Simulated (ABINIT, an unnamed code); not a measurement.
# BeSe (F-43m): modes at Γ and the response to a field, part 3 of 3

Which modes does BeSe (F-43m) have at the zone centre?

ABINIT 10.8.3; DFT PBE, scalar-relativistic, plane waves, SG15 norm-conserving pseudopotentials.

So far. Step 6 (Zone-centre response): The acoustic modes at Γ come out as far as 4.0 cm⁻¹ from zero, where they should vanish, a small numerical error; the Born charges miss their sum rule by 0.013 e, which is good. Step 7 (Modes with the sum rule): The rule moves no optical mode by more than 0.1 cm⁻¹.

The database entry behind the starting cell differs from later determinations by our own check (about 1.3 % short), so it need not match the best structure at ambient conditions.

## 9. The same in the unnamed code

The same cell goes through another code, with its own cutoff. The potentials differ.

This step: DFT PBE, scalar-relativistic, plane waves, PseudoDojo norm-conserving pseudopotentials (unnamed code).

Input file input.yaml:

```yaml
crystal:
  lattice:
    - [-2.5906652357, 0.0, 2.5906652357]
    - [0.0, 2.5906652357, 2.5906652357]
    - [-2.5906652357, 2.5906652357, 0.0]
  atoms:
    - { symbol: Be, position: [0.0, 0.0, 0.0] }
    - { symbol: Se, position: [0.25, 0.25, 0.25] }
kpoints:
  mp_grid: { grid: [8, 8, 8] }
hamiltonian:
  xc: pbe
  pseudopotentials: { kind: nc, accuracy: standard }
scf:
  occupations: { method: fixed }
output:
  eigenvalues: true
phonons:
  method: dfpt
  dielectric: true
  rigid_motions: translations
  qmesh: [4, 4, 4]
  temperatures: { t_max: 1000, t_step: 50 }
  qpath:
    path:
      - [[0.0, 0.0, 0.0], [0.0, 0.5, 0.5], [0.0, 0.625, 0.375]]
      - [[-0.375, 0.375, 0.0], [0.0, 0.0, 0.0], [0.0, 0.5, 0.0], [-0.25, 0.5, 0.25], [0.0, 0.5, 0.5]]
    npoints: 10
```

Run with:

```sh
> dft run input.yaml --threads 2 --pin off --max-ram 4096MiB --backend cpu --events-out ev --progress --plain --runs-dir out
```

Numbers of over 12 decimals in the logs are rounded to 6 here.

What it wrote:

```text
Warning: phonons: the dynamical matrix that this run interpolates holds no multipole term above the dipole-dipole one, and a site of this crystal is no centre of inversion, so its interpolated transverse optical and acoustic branches and sound speeds can stay off near Gamma, and the density of states and the thermodynamics with them. What a run solves at a wave vector of phonons.qpoints, Gamma apart, where the deck admits one, is free of this, and under fd what a larger phonons.supercell samples
Engine: dft, aarch64-unknown-linux-gnu
Pseudopotentials: kind: nc
Pseudopotential: Be, nc, valence charge 4, recommended cutoff 1197.300995 eV (normal), Be.nc.paw (PseudoDojo's, or run here from an input of PseudoDojo's; its table is named by hamiltonian.pseudopotentials.accuracy)
Pseudopotential: Se, nc, valence charge 16, recommended cutoff 1170.089609 eV (normal), Se.nc.paw (PseudoDojo's, or run here from an input of PseudoDojo's; its table is named by hamiltonian.pseudopotentials.accuracy)
Functional definition: PBE
  parameter kappa = 0.804
  parameter beta = 0.066725
  exchange = pbe_x(kappa = kappa, mu = beta*pi^2/3)
  correlation = pbe_c(beta = beta)
Crystal: 2 atoms, lattice volume = 34.775 Å³
Basis set: ecut = 1197.300995 eV, 3287 PW (Γ), exchange–correlation on 90×90×90 points (8 copies of the dense FFT grid, shifted against one another)
Bands: 14, of which v1, the nominal top of the filled ones, is band 10 counted from 1 (9 counted from 0)
Symmetry: 24 space group operations
k-points: 95 of 512 (irreducible under 4 space group operations, time reversal used)
Non-local potential: Be, projectors of the file, l = 0: 2, l = 1: 2
Non-local potential: Se, projectors of the file, l = 0: 2, l = 1: 2, l = 2: 2
Initial density: superposition of atomic densities (chi_scale 0.1, normalization cell, long waves kept (reshape's long-wave potential 0.00 eV rms))
Initial wavefunctions: pseudopotential atomic-orbital guess
Functional: x = pbe(κ = 0.804, μ = 0.219515), c = pbe(β = 0.066725)
SCF iter   1: F=—  HF=-3680.552247 eV  |F-HF|=—  |Δ(HF+E_count)|=         —  Δρ=4.29e-2  dr2=7.01e-1  ethr=3.10e-3  ⟨swp⟩=5.0  Hψ=7028  notcnv=0  defer=165
preconditioner: auto → none  [insulator: Δε(μ)=2.566 eV  Ē_g=11.837 eV  n_scr=14 (ndim 8)  ℏωp=17.8 eV  f_vac=0.000  ε∞_Penn≈3.3]
SCF iter   2: F=—  HF=-3680.343016 eV  |F-HF|=—  |Δ(HF+E_count)|=   2.09e-1  Δρ=1.67e-2  dr2=7.89e-2  ethr=3.10e-3  ⟨swp⟩=3.0  Hψ=2508  notcnv=0  defer=167
SCF iter   3: F=—  HF=-3680.334235 eV  |F-HF|=—  |Δ(HF+E_count)|=   8.78e-3  Δρ=5.08e-3  dr2=4.48e-3  ethr=3.94e-4  ⟨swp⟩=2.5  Hψ=1927  notcnv=0  defer=180
SCF iter   4: F=—  HF=-3680.335023 eV  |F-HF|=—  |Δ(HF+E_count)|=   7.88e-4  Δρ=1.30e-3  dr2=2.22e-4  ethr=2.24e-5  ⟨swp⟩=2.9  Hψ=2011  notcnv=0  defer=180
SCF iter   5: F=—  HF=-3680.335150 eV  |F-HF|=—  |Δ(HF+E_count)|=   1.27e-4  Δρ=8.34e-5  dr2=6.73e-7  ethr=1.11e-6  ⟨swp⟩=2.0  Hψ=1857  notcnv=0  defer=180
SCF iter   6: F=—  HF=-3680.335202 eV  |F-HF|=—  |Δ(HF+E_count)|=   5.19e-5  Δρ=1.70e-5  dr2=2.92e-8  ethr=3.37e-9  ⟨swp⟩=2.0  Hψ=2165  notcnv=0  defer=175
SCF iter   7: F=—  HF=-3680.335202 eV  |F-HF|=—  |Δ(HF+E_count)|=   1.12e-8  Δρ=3.29e-6  dr2=1.04e-9  ethr=1.46e-10  ⟨swp⟩=2.0  Hψ=2185  notcnv=0  defer=173
SCF iter   8: F=-3680.335202 eV  HF=-3680.335202 eV  |F-HF|=2.27e-12  |Δ(HF+E_count)|=  4.24e-10  Δρ=3.22e-7  dr2=1.28e-11  ethr=1.00e-12  ⟨swp⟩=10.5  Hψ=9271  notcnv=0
SCF 1 converged in 8 iterations: F = -3680.335202 eV  dr2 = 1.28e-11
DFPT response loops at Γ: preconditioner auto → none (the input reference at scf.mixing.eps_inf says where Resta's filter doesn't serve); β = 0.50; Broyden in place of MSR1
── the response to a field inside a basis, on 8×8×8 k-points: an SCF that follows is theirs, and a resumed run solves both again ──
Bands: 11, of which v1, the nominal top of the filled ones, is band 10 counted from 1 (9 counted from 0)
k-points: 60 of 512 (irreducible under 6 space group operations, time reversal used)
Initial density: handed on by an earlier stage of this run
Initial wavefunctions: pseudopotential atomic-orbital guess (no wavefunctions were taken with the density)
Eigensolver: Dense (60 Hₖ)
SCF iter   1: F=—  HF=-3680.330476 eV  |F-HF|=—  |Δ(HF+E_count)|=         —  Δρ=1.10e-4  dr2=4.64e-7  ethr=1.00e-1
preconditioner: auto → none  [insulator: Δε(μ)=2.908 eV  Ē_g=9.804 eV  n_scr=14 (ndim 8)  ℏωp=17.8 eV  f_vac=0.019  ε∞_Penn≈4.3]
SCF iter   2: F=-3680.330478 eV  HF=-3680.330477 eV  |F-HF|=4.96e-7  |Δ(HF+E_count)|=   1.40e-6  Δρ=5.48e-5  dr2=8.56e-8  ethr=2.32e-9
SCF 1 converged in 2 iterations: F = -3680.330478 eV  dr2 = 8.56e-8
DFPT response loops at Γ: mixed as the last ones told, above
NSCF: frozen V_eff on 29 k-points
NSCF: frozen V_eff on 576 k-points
DFPT response loops at q = (0, 0, 0.25) (fractional): mixed as the last ones told, above
NSCF: frozen V_eff on 300 k-points
DFPT response loops at q = (0, 0, -0.5) (fractional): preconditioner auto → Resta (q_TF=auto, 2.488 Å⁻¹)  ε∞=4.7 (no band partly filled); β = 1.00, the filter's whole step (`scf.mixing.beta` (0.50) is not read by the response loops at its default; to damp them type it under 1.00, their step now; it binds the ground state too); Broyden in place of MSR1
NSCF: frozen V_eff on 328 k-points
DFPT response loops at q = (0, 0.25, 0.25) (fractional): preconditioner auto → none (the input reference at scf.mixing.eps_inf says where Resta's filter doesn't serve); β = 0.50; Broyden in place of MSR1
NSCF: frozen V_eff on 1024 k-points
DFPT response loops at q = (0, 0.25, -0.5) (fractional): preconditioner auto → Resta (q_TF=auto, 2.488 Å⁻¹)  ε∞=4.7 (no band partly filled); β = 1.00, the filter's whole step (`scf.mixing.beta` (0.50) is not read by the response loops at its default; to damp them type it under 1.00, their step now; it binds the ground state too); Broyden in place of MSR1
NSCF: frozen V_eff on 576 k-points
DFPT response loops at q = (0, 0.25, -0.25) (fractional): preconditioner auto → none (the input reference at scf.mixing.eps_inf says where Resta's filter doesn't serve); β = 0.50; Broyden in place of MSR1
NSCF: frozen V_eff on 190 k-points
DFPT response loops at q = (0, -0.5, -0.5) (fractional): preconditioner auto → Resta (q_TF=auto, 2.488 Å⁻¹)  ε∞=4.7 (no band partly filled); β = 1.00, the filter's whole step (`scf.mixing.beta` (0.50) is not read by the response loops at its default; to damp them type it under 1.00, their step now; it binds the ground state too); Broyden in place of MSR1
NSCF: frozen V_eff on 328 k-points
DFPT response loops at q = (0.25, -0.5, -0.25) (fractional): preconditioner auto → none (the input reference at scf.mixing.eps_inf says where Resta's filter doesn't serve); β = 0.50; Broyden in place of MSR1
SCF converged after 8 iterations
Free energy (F): -3680.335202 eV
Harris-Foulkes:  -3680.335202 eV  (|F-HF|=2.27e-12)
Internal energy: -3680.335202 eV  (E = F + TS)
E sigma→0 (E₀):  -3680.335202 eV
Fermi energy:    7.233923 eV
--- Per-component energies (eV) ---
  E_band       = -563.547710
  E_kinetic    = 2368.024389
  E_local      = -2827.140865  (includes V_loc(G=0)·N_el)
  E_nonlocal   = -1684.715376
  E_hartree    = 1064.393330
  E_xc         = -725.351610
  E_vxc        = -548.502357  (∫ρ·V_xc dr)
  E_ewald      = -1875.545070
  E_smearing   = -0.000000  (= −TS)
  E_closure    = 0.000000  (closes the sum)
  Σ components = -3680.335202   (vs F -3680.335202, Δ=0.00e0)
--- Band table (eV; the first three rows and the last of 95) ---
  k-point 0: bands = [... 6 lower, -6.4269, 7.2339, 7.2339, 7.2339, 11.4445, 12.2670, 12.2670, 12.2670]
  k-point 1: bands = [... 6 lower, -6.2789, 5.9499, 7.0311, 7.0311, 11.7319, 12.6061, 12.6061, 13.2894]
  k-point 2: bands = [... 6 lower, -5.8774, 3.9100, 6.6303, 6.6303, 11.6602, 13.1429, 13.1429, 15.4373]
  k-point 94: bands = [... 6 lower, -4.7023, 2.2765, 4.6591, 4.6591, 9.9136, 11.4694, 18.7941, 18.7941]
--- Phonons (Γ-DFPT): 2 representative perturbations + reference, on 95 of 512 k-points (Σ response iterations 6) ---
  k mesh reduced under 4 symmetry operations, with k and −k counted as one. Each operation leaves every solved perturbation unchanged. A smaller set is not considered because the run solves the response to a homogeneous field
  ASR residual: 5.585e-4 → 0.000e0 eV/Å²; symmetrization residual: 1.872e-5 eV/Å²
  ASR residual per site (eV/Å²): 2.39e-5 5.59e-4
  Γ frequencies (cm⁻¹): 0.00 0.00 0.00 493.09 493.09 493.09
  ε∞ (high-frequency dielectric tensor):
        5.976044     0.000000     0.000000
        0.000000     5.976044     0.000000
        0.000000     0.000000     5.976044
  ε⁰ (static dielectric tensor: ions relaxed, cell fixed):
        7.728059     0.000000     0.000000
        0.000000     7.728059     0.000000
        0.000000     0.000000     7.728059
  ε⁰ − ε∞ (ionic part):
        1.752015    -0.000000     0.000000
       -0.000000     1.752015    -0.000000
        0.000000    -0.000000     1.752015
  softest optical mode at Γ: 493.09 cm⁻¹; the repairs (sum rule, projections) moved no ω² at Γ by more than (2.30 cm⁻¹)²
  Born effective charges Z* (e; rows j = field, columns β = displacement):
    site 0:
         1.56052    0.00000    0.00000
        -0.00000    1.56052    0.00000
         0.00000   -0.00000    1.56052
    site 1:
        -1.56052   -0.00000   -0.00000
         0.00000   -1.56052   -0.00000
        -0.00000    0.00000   -1.56052
  Z* charge neutrality: 2.439e-3 e pre-enforcement
  solved inside a basis spanned on kpoints, on 8×8×8 k-points, its susceptibility summed on 12×12×12: ε∞ is read to err by 1.8e-2, Z* by 1.9e-2 e (field_mesh: kpoints solves on kpoints); Z* is corrected for what the basis lacks
  optical modes at Γ without the LO–TO term, one row a degenerate level:
      ω (cm⁻¹)  modes    IR ((D/Å)²/amu)
        493.09      3            20.8364
  optical modes at Γ + LO–TO along q̂ = [1.0000, 0.0000, 0.0000]:
      ω (cm⁻¹)  modes    IR ((D/Å)²/amu)
        493.09      2            13.8909
        560.73      1             6.9455
  optical modes at Γ + LO–TO along q̂ = [0.0000, 1.0000, 0.0000]:
      ω (cm⁻¹)  modes    IR ((D/Å)²/amu)
        493.09      2            13.8909
        560.73      1             6.9455
  optical modes at Γ + LO–TO along q̂ = [0.0000, 0.0000, 1.0000]:
      ω (cm⁻¹)  modes    IR ((D/Å)²/amu)
        493.09      2            13.8909
        560.73      1             6.9455
--- Phonons (arbitrary-q DFPT): 8 irreducible q on the 4×4×4 mesh ---
  q = [0.0000, 0.0000, 0.0000] (star 1, of the zone-centre solve; hermiticity 5.18e-6, symmetrization 3.68e-15): -0.00 0.00 0.00 493.09 493.09 493.09
  q = [0.0000, 0.0000, 0.2500] (star 8, 2 solved perturbations on 288 of 512 k-point pairs; hermiticity 1.98e-6, symmetrization 7.47e-13): 77.39 77.39 155.22 481.83 481.83 556.79
  q = [0.0000, 0.0000, -0.5000] (star 4, 2 solved perturbations on 150 of 512 k-point pairs; hermiticity 4.71e-7, symmetrization 6.63e-13): 100.51 100.51 216.29 478.20 478.20 553.49
  q = [0.0000, 0.2500, 0.2500] (star 6, 4 solved perturbations in 528 linear systems a pass and spin channel, the states on 164 of 512 k-point pairs; hermiticity 3.11e-6, symmetrization 4.58e-13): 106.84 106.84 156.88 462.74 462.74 576.00
  q = [0.0000, 0.2500, -0.5000] (star 24, 4 solved perturbations in 1600 linear systems a pass and spin channel, the states on 512 of 512 k-point pairs; hermiticity 1.55e-6, symmetrization 1.31e-12): 126.34 157.55 199.75 457.29 464.33 547.99
  q = [0.0000, 0.2500, -0.2500] (star 12, 4 solved perturbations in 904 linear systems a pass and spin channel, the states on 288 of 512 k-point pairs; hermiticity 1.42e-6, symmetrization 1.45e-12): 111.88 155.14 185.45 469.70 475.87 527.90
  q = [0.0000, -0.5000, -0.5000] (star 3, 4 solved perturbations in 308 linear systems a pass and spin channel, the states on 95 of 512 k-point pairs; hermiticity 1.88e-6, symmetrization 9.85e-13): 140.80 140.80 216.72 444.18 444.18 597.19
  q = [0.2500, -0.5000, -0.2500] (star 6, 4 solved perturbations in 502 linear systems a pass and spin channel, the states on 164 of 512 k-point pairs; hermiticity 1.67e-6, symmetrization 5.97e-13): 162.47 173.69 192.35 445.33 480.35 519.99
  sum rule: each row above includes the acoustic sum rule's correction from the zone centre's row sums; it moved no ω² by more than (1.39 cm⁻¹)²
  mesh force constants: q→R imaginary residual 1.26e-18; ASR residual 5.585e-4 → 0.000e0 eV/Å²; symmetrization residual 2.220e-15 eV/Å²
  interpolated dispersion: 63 rows × 6 modes
  density of states and harmonic sums: on the 24×24×24 q-mesh, interpolated from the force constants of a 4×4×4 supercell (with the dipole–dipole term)
  largest difference from the sums on the solved wave vectors: F 1.07e-2 eV, S 1.47e-5 and C_V 4.00e-6 eV/K
  zero-point energy: 0.119189 eV/cell   skipped modes (ω ≤ 0): 3   left out of the sums: 3.62e-5 of the cell's modes: C_V's classical limit lies that fraction below 3 k_B per atom; for a crystal, a wire or a layer, F and S can be off by more, and a phonons.interpolated_qmesh denser along its periods is the remedy for the sampling
```

It took 18 min on 2 threads of Arm Neoverse N1, shared host; peak memory 2.3 GiB.

Read from the output:

```yaml
gap_on_the_k_mesh: 2.680 eV
sum_rule_residual_before_enforcement: 5.59e-4 eV/Å²
miss_of_the_charge_sum_rule: 0.002439 e
estimated_error_of_the_dielectric_tensor: 0.01774
estimated_error_of_the_born_charges: 0.01875 e
lowest_frequency_on_the_path: 0 cm⁻¹
share_of_modes_beyond_3i_cm_minus1_on_the_dense_interpolated_mesh: 0
mean_frequency: 320.5 cm⁻¹
debye_temperature_second_moment: 681 K
logarithmic_mean_frequency: 263.2 cm⁻¹
highest_optical_zone_centre_mode_no_lo_to_term: 493.1 cm⁻¹
lowest_optical_zone_centre_mode: 493.1 cm⁻¹
mean_high_frequency_dielectric_constant: 5.976
largest_born_charge_in_size_third_of_the_trace: 1.560 e
```

Frequencies (cm⁻¹) at each irreducible wavevector; negative means imaginary. Frequencies by wavevector:

```tsv
q (fractions)	star	mode 1	mode 2	mode 3	mode 4	mode 5	mode 6
0 0 0	1	0	0	0	493.1	493.1	493.1
0 0 0.25	8	77.39	77.39	155.2	481.8	481.8	556.8
0 0 -0.5	4	100.5	100.5	216.3	478.2	478.2	553.5
0 0.25 0.25	6	106.8	106.8	156.9	462.7	462.7	576
0 0.25 -0.5	24	126.3	157.6	199.8	457.3	464.3	548
0 0.25 -0.25	12	111.9	155.1	185.4	469.7	475.9	527.9
0 -0.5 -0.5	3	140.8	140.8	216.7	444.2	444.2	597.2
0.25 -0.5 -0.25	6	162.5	173.7	192.3	445.3	480.4	520
```

No LO-TO term; unit eigenvectors of the mass-weighted matrix. Modes at Γ, with each element's share of the kinetic energy:

```tsv
mode	frequency (cm⁻¹)	symmetry	Be %	Se %
1	0.0	T2	10	90
2	0.0	T2	10	90
3	0.0	T2	10	90
4	493.1	T2	90	10
5	493.1	T2	90	10
6	493.1	T2	90	10
```

Transverse modes. Lines of the infrared spectrum (strongest = 100):

```tsv
position (cm⁻¹)	label	IR intensity ((D/Å)²/amu), degenerate modes summed, relative
493	T2	100
```

The first program did not finish its set of wavevectors, so the full set rests on the unnamed code alone.

## 10. What came out

```json
{"space group after relaxation": "F-43m", "volume per atom": "17.4 Å³", "highest optical zone-centre mode (no LO-TO term)": "492.5 cm⁻¹", "highest mode moved by the LO-TO term": "559.8 cm⁻¹", "mean high-frequency dielectric constant": "6.10", "largest Born charge in size (third of the trace)": "1.58 e", "mean static dielectric constant": "7.88", "imaginary optical modes at the zone centre (no q mesh in this session from this program)": "none"}
```

What this shows: At the PBE level the optical modes of BeSe (F-43m) at the zone centre (no LO-TO term) lie at 492 cm⁻¹. Along the directions run, the highest mode that the macroscopic field moves lies at 560 cm⁻¹. Lattice motion raises the mean dielectric constant from 6.099 to 7.880. The Born charge of Be is 1.565 e against a formal charge of +2: moving the atom carries less polarisation than a rigid ion would, as is usual in tetrahedral, largely covalent crystals. The Lyddane-Sachs-Teller relation holds: (ωLO/ωTO)² is 1.29 and ε₀/ε∞ is 1.29. These are harmonic frequencies at zero temperature: anharmonic shifts and linewidths and thermal expansion are left out. A run on a mesh of wavevectors was begun and cut off at its time limit; it is not shown, and nothing is said of wavevectors that it left out.

[Host names and launcher messages were left out of these logs when they were recorded.]

[Logs are printed without paths, hosts, clocks, repeated set-up lines and the standing remarks that a program may print on its own settings, such as how far it seeks lower states.]

[Hosts, paths, dates, database ids (printed as entryN), source tags and the programs' standing remarks are cut or masked in the printed files.]
